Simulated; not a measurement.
# GaSe (model structure): convergence and level of theory in optics

How far do the settings move the optical read-outs of GaSe (model structure)? The structure is a model built here, which may or may not match a known phase.

Program: an electronic-structure code. Level of theory: DFT, PBE, plane-wave PAW, default files, scalar-relativistic, independent-particle optical response without local fields. Results are calculated unless marked as measured.

Most raw output is cut from this account.

## (1) The starting structure

The cell holds 4 atoms: 2 Se and 2 Ga. Its edges and angles: a = 3.818 Å, b = 3.818 Å, c = 33.478 Å, α = 90.0°, β = 90.0°, γ = 60.0°. All S replaced by Se in a single layer of GaS. Vacuum lies along c. The height across the vacuum is the one that the program set for its solve, not the one typed.

## (2) Relaxation

The structure was built or cut out here, so it is relaxed before any spectrum is computed.

This step: DFT, PBE, plane-wave PAW, default files, scalar-relativistic, relaxation.

The input, input.yaml:

```yaml
crystal:
  lattice:
    - [3.8179626, 0.0, 0.0]
    - [1.9089813, 3.3064526, 0.0]
    - [0.0, 0.0, 20.56739631]
  atoms:
    - { symbol: Se, position: [0.0, 0.0, 0.61763827] }
    - { symbol: Se, position: [0.33333333, 0.33333333, 0.38236173] }
    - { symbol: Ga, position: [0.66666667, 0.66666667, 0.56274955] }
    - { symbol: Ga, position: [0.66666667, 0.66666667, 0.43725045] }
  periodic: [true, true, false]
kpoints:
  mp_grid: { grid: [8, 8, 1] }
scf:
  occupations: { method: fermi_dirac, width: 0.05 }
hamiltonian:
  xc: pbe
  pseudopotentials: { kind: paw }
output:
  forces: true
  stress: true
relax:
  f_tol: 0.02
  max_steps: 50
  cell: {}
```

Launch:

```console
$ dft run input.yaml --threads 4 --pin off --max-ram 8192MiB --backend cpu --events-out ev --progress --plain --runs-dir out
```

The job ended after 7.5 s (4 threads of AMD EPYC 9R14 (Zen 4), shared host; peak memory 0.89 GiB; 24 s of CPU time).

With the open boundary the program solves in a cell lengthened to 33.5 Å along the normal; volumes below are of that cell.

Relaxation path:

| step | energy less that of the first step (eV) | largest force component (eV/Å) | volume (Å³) |
| --- | --- | --- | --- |
| 1 | 0.0000 | 0.8786 | 422.62 |
| 2 | -0.0459 | 0.2588 | 421.69 |
| 3 | -0.0498 | 0.0416 | 423.94 |
| 4 | -0.0499 | 0.0056 | 424.38 |
| 5* | -0.0499 | 0.0055 | 424.38 |

Relaxation steps marked * repeat the geometry before them on a plane-wave basis chosen anew for their cell, so energy and pressure can jump there.

The run keeps the 12 symmetry operations that it works with, so distortions that break them were not tested.

| cell as run | before | after | change |
| --- | --- | --- | --- |
| a (Å) | 3.818 | 3.826 | +0.2 % |
| b (Å) | 3.818 | 3.826 | +0.2 % |

The atoms that moved most (Å, along periodic axes as changes of fractional coordinates times the final cell, across vacuum about the mean position):

| atom | dx | dy | dz | length |
| --- | --- | --- | --- | --- |
| Ga4 | 0.000 | 0.000 | 0.060 | 0.060 |
| Ga3 | 0.000 | 0.000 | -0.060 | 0.060 |
| Se2 | 0.000 | 0.000 | 0.025 | 0.025 |
| Se1 | 0.000 | 0.000 | -0.025 | 0.025 |

The relaxed structure:

```xyz
4
Lattice="3.8259 0.0000 0.0000 1.9130 3.3133 0.0000 0.0000 0.0000 33.4781" Properties=species:S:1:pos:R:3
Se    0.0000    0.0000   12.6787
Se    1.9130    1.1044    7.8887
Ga    3.8259    2.2089   11.5145
Ga    3.8259    2.2089    9.0529
```

The relaxation ends with a largest force component of 0.0055 eV/Å.

## (3) Spectrum

The spectrum is a sum over vertical transitions between filled and empty bands at the fixed density, so many empty bands are needed.

This step: DFT, PBE, plane-wave PAW, default files, scalar-relativistic, independent-particle optical response without local fields.

The input, input.yaml:

```yaml
crystal:
  lattice:
    - [3.8259006632, 0.0, 0.0]
    - [1.9129503316, 3.3133271667, 0.0]
    - [0.0, 0.0, 19.79]
  atoms:
    - { symbol: Se, position: [0.0, 0.0, 0.6210185794] }
    - { symbol: Se, position: [0.3333333333, 0.3333333333, 0.3789814206] }
    - { symbol: Ga, position: [0.6666666667, 0.6666666667, 0.5621916285] }
    - { symbol: Ga, position: [0.6666666667, 0.6666666667, 0.4378083715] }
kpoints:
  mp_grid: { grid: [8, 8, 1] }
scf:
  occupations: { method: fixed }
hamiltonian:
  xc: pbe
  pseudopotentials: { kind: paw }
output:
  optics:
    e_range: [0, 15]
    de: 0.05
    sigma: 0.1
    nscf_kmesh: { grid: [15, 15, 1] }
    bands: { spectra_wanted_up_to: 15 }
```

Run time: 27 s. Hardware: 4 threads; peak memory 1.3 GiB.

This step gave:

```
static polarisability along x                         : 4.942 Å
onset (0.5 % absorbance, or the direct gap if higher) : 2.206 eV
strongest absorbance peak                             : 4.806 eV
peak absorbance                                       : 31.93 %
least direct gap on the mesh                          : 1.763 eV
bands summed                                          : 82
spectra valid up to                                   : 20.39 eV
program's estimate of the k-sum error in Im epsilon   : 0.04 %
electrons in the f-sum                                : 19.80
```

The absorbance of the free sheet, E ∥ x or y has structure finer than the step of the table below, so its rows give means over 0.5 eV, whole bins alone (the curve runs from 0 to 15 eV). Peaks (eV: height): 3.90: 25.8, 4.80: 31.9.

Absorbance of the free sheet, E ∥ x or y against photon energy; means over each step:

| photon energy (eV) | absorbance of the free sheet, E ∥ x or y (%) |
| --- | --- |
| 1.5 | 0 |
| 2.0 | 0.110 |
| 2.5 | 2.80 |
| 3.0 | 5.03 |
| 3.5 | 9.20 |
| 4.0 | 20.7 |
| 4.5 | 19.3 |
| 5.0 | 28.3 |
| 5.5 | 25.1 |
| 6.0 | 14.5 |
| 6.5 | 10.3 |
| 7.0 | 9.87 |
| 7.5 | 9.13 |
| 8.0 | 7.52 |
| 8.5 | 9.58 |
| 9.0 | 9.11 |
| 9.5 | 8.96 |
| 10.0 | 6.72 |
| 10.5 | 5.49 |
| 11.0 | 5.05 |
| 11.5 | 4.12 |
| 12.0 | 3.38 |
| 12.5 | 2.85 |
| 13.0 | 2.57 |
| 13.5 | 2.92 |
| 14.0 | 2.50 |
| 14.5 | 2.49 |

## (4) Functional LDA

The cell stays as it is, so only the potential changes with the functional.

This step: DFT, LDA, plane-wave PAW, default files, scalar-relativistic, independent-particle optical response without local fields.

Edit input.yaml of step 3 so:

```diff
@@ -15,3 +15,3 @@
 hamiltonian:
-  xc: pbe
+  xc: lda
   pseudopotentials: { kind: paw }
```

It took 27 s on 4 threads; peak memory 1.3 GiB.

Numbers from this step:

| Quantity | Value |
| --- | --- |
| static polarisability along x | 5.255 Å |
| onset (0.5 % absorbance, or the direct gap if higher) | 2.018 eV |
| strongest absorbance peak | 4.716 eV |
| peak absorbance | 31.37 % |
| least direct gap on the mesh | 1.605 eV |
| spectra valid up to | 20.55 eV |

The absorbance of the free sheet has structure finer than the step of the table below, so its rows give means over 0.5 eV, whole bins alone (the curve runs from 0 to 15 eV). Peaks (eV: height): base run 3.90: 25.8, 4.80: 31.9; functional LDA 3.75: 25.7, 4.70: 31.3.

The runs together. Absorbance of the free sheet against photon energy; means over each step:

| photon energy (eV) | base run (%) | functional LDA (%) |
| --- | --- | --- |
| 1.5 | 0 | 0 |
| 2.0 | 0.110 | 0.921 |
| 2.5 | 2.80 | 3.49 |
| 3.0 | 5.03 | 5.23 |
| 3.5 | 9.20 | 13.7 |
| 4.0 | 20.7 | 18.7 |
| 4.5 | 19.3 | 22.7 |
| 5.0 | 28.3 | 27.5 |
| 5.5 | 25.1 | 22.9 |
| 6.0 | 14.5 | 12.9 |
| 6.5 | 10.3 | 10.4 |
| 7.0 | 9.87 | 9.40 |
| 7.5 | 9.13 | 8.83 |
| 8.0 | 7.52 | 7.91 |
| 8.5 | 9.58 | 9.14 |
| 9.0 | 9.11 | 8.82 |
| 9.5 | 8.96 | 8.82 |
| 10.0 | 6.72 | 6.14 |
| 10.5 | 5.49 | 5.14 |
| 11.0 | 5.05 | 4.80 |
| 11.5 | 4.12 | 4.13 |
| 12.0 | 3.38 | 3.18 |
| 12.5 | 2.85 | 2.80 |
| 13.0 | 2.57 | 2.48 |
| 13.5 | 2.92 | 2.87 |
| 14.0 | 2.50 | 2.48 |
| 14.5 | 2.49 | 2.41 |

The static polarisability goes from 4.94 to 5.25 Å, the least direct gap goes from 1.76 to 1.61 eV, the onset goes from 2.21 to 2.02 eV and the strongest peak goes from 4.81 to 4.72 eV, at about the same cost.

## (5) Coarser mesh, 6×6×1

A change of the response mesh tests the sum over the zone.

This step: DFT, PBE, plane-wave PAW, default files, scalar-relativistic, independent-particle optical response without local fields.

Edit input.yaml of step 4 so:

```diff
@@ -15,3 +15,3 @@
 hamiltonian:
-  xc: lda
+  xc: pbe
   pseudopotentials: { kind: paw }
@@ -22,3 +22,3 @@
     sigma: 0.1
-    nscf_kmesh: { grid: [15, 15, 1] }
+    nscf_kmesh: { grid: [6, 6, 1] }
     bands: { spectra_wanted_up_to: 15 }
```

It took 10 s on 4 threads; peak memory 1.1 GiB.

Numbers from this step:

| Property | Result |
| --- | --- |
| static polarisability along x | 4.940 Å |
| onset (0.5 % absorbance, or the direct gap if higher) | 2.205 eV |
| strongest absorbance peak | 4.806 eV |
| peak absorbance | 31.96 % |
| least direct gap on the mesh | 1.763 eV |
| spectra valid up to | 20.42 eV |
| program's estimate of the k-sum error in Im epsilon | 0.21 % |
| electrons in the f-sum | 19.81 |

The absorbance of the free sheet has structure finer than the step of the table below, so its rows give means over 0.5 eV, whole bins alone (the curve runs from 0 to 15 eV). Peaks (eV: height): base run 3.90: 25.8, 4.80: 31.9; coarser mesh, 6×6×1 3.90: 25.7, 4.80: 31.9.

The runs together. Table of absorbance of the free sheet by photon energy; means over each step:

| photon energy (eV) | base run (%) | coarser mesh, 6×6×1 (%) |
| --- | --- | --- |
| 1.5 | 0 | 0 |
| 2.0 | 0.110 | 0.112 |
| 2.5 | 2.80 | 2.80 |
| 3.0 | 5.03 | 5.02 |
| 3.5 | 9.20 | 9.20 |
| 4.0 | 20.7 | 20.6 |
| 4.5 | 19.3 | 19.3 |
| 5.0 | 28.3 | 28.3 |
| 5.5 | 25.1 | 25.1 |
| 6.0 | 14.5 | 14.5 |
| 6.5 | 10.3 | 10.3 |
| 7.0 | 9.87 | 9.88 |
| 7.5 | 9.13 | 9.12 |
| 8.0 | 7.52 | 7.53 |
| 8.5 | 9.58 | 9.58 |
| 9.0 | 9.11 | 9.10 |
| 9.5 | 8.96 | 8.95 |
| 10.0 | 6.72 | 6.72 |
| 10.5 | 5.49 | 5.48 |
| 11.0 | 5.05 | 5.05 |
| 11.5 | 4.12 | 4.12 |
| 12.0 | 3.38 | 3.38 |
| 12.5 | 2.85 | 2.85 |
| 13.0 | 2.57 | 2.57 |
| 13.5 | 2.92 | 2.92 |
| 14.0 | 2.50 | 2.51 |
| 14.5 | 2.49 | 2.49 |

The static polarisability stays at 4.94 Å, the least direct gap stays at 1.76 eV, the onset stays at 2.21 eV and the strongest peak stays at 4.81 eV, in 38 % of the base run's time.

## (6) Cost and result

Times are for 4 threads of AMD EPYC 9R14 (Zen 4), shared host. The series side by side:

| no. | run | static polarisability along x (Å) | least direct gap on the mesh (eV) | onset (0.5 % absorbance, or the direct gap if higher) (eV) | strongest absorbance peak (eV) | time | memory (GiB) |
| --- | --- | --- | --- | --- | --- | --- | --- |
| 1 | spectrum | 4.942 | 1.763 | 2.206 | 4.806 | 27 s | 1.3 |
| 2 | functional LDA | 5.255 | 1.605 | 2.018 | 4.716 | 27 s | 1.3 |
| 3 | coarser mesh, 6×6×1 | 4.940 | 1.763 | 2.205 | 4.806 | 10 s | 1.1 |

## (7) Summary of results

```yaml
static_polarisability_along_x: 4.94 Å
onset_0p5_absorbance_or_the_direct_gap_if_higher: 2.21 eV
strongest_absorbance_peak: 4.81 eV
peak_absorbance: 31.9 %
```

In words: The static polarisability moves most in “functional LDA” (+6 %). It changes by under 1 % in “coarser mesh, 6×6×1”. The absorbance passes 0.5 % only at 2.21 eV, 0.44 eV above the least direct gap: the lowest transitions are weak or forbidden for this polarisation, or few states take part. Across the runs of step 6 the static polarisability along x runs from 4.94 Å (coarser mesh, 6×6×1) to 5.25 Å (functional LDA), while the wall time spans a factor of 2.7. Excitons and phonon-assisted transitions are missing, and so are local fields; PBE gaps are as a rule too small, which pulls the onset down and the polarisability up. In the base run ε includes the program's bounded estimate of what the bands above those summed add. In the base run the cell is 19.8 Å high, and the in-plane polarisability is (ε − 1) times that height over 4π; a run in another cell uses its own height. Besides steps told in other documents, this task had 1 step that the program refused or didn't finish; those not told in a step above aren't shown.

[Logs are printed without paths, hosts, clocks, repeated set-up lines and the standing remarks that a program may print on its own settings, such as how far it seeks lower states.]

[Hosts, paths, dates, database ids (printed as entryN), source tags and the programs' standing remarks are cut or masked in the printed files.]
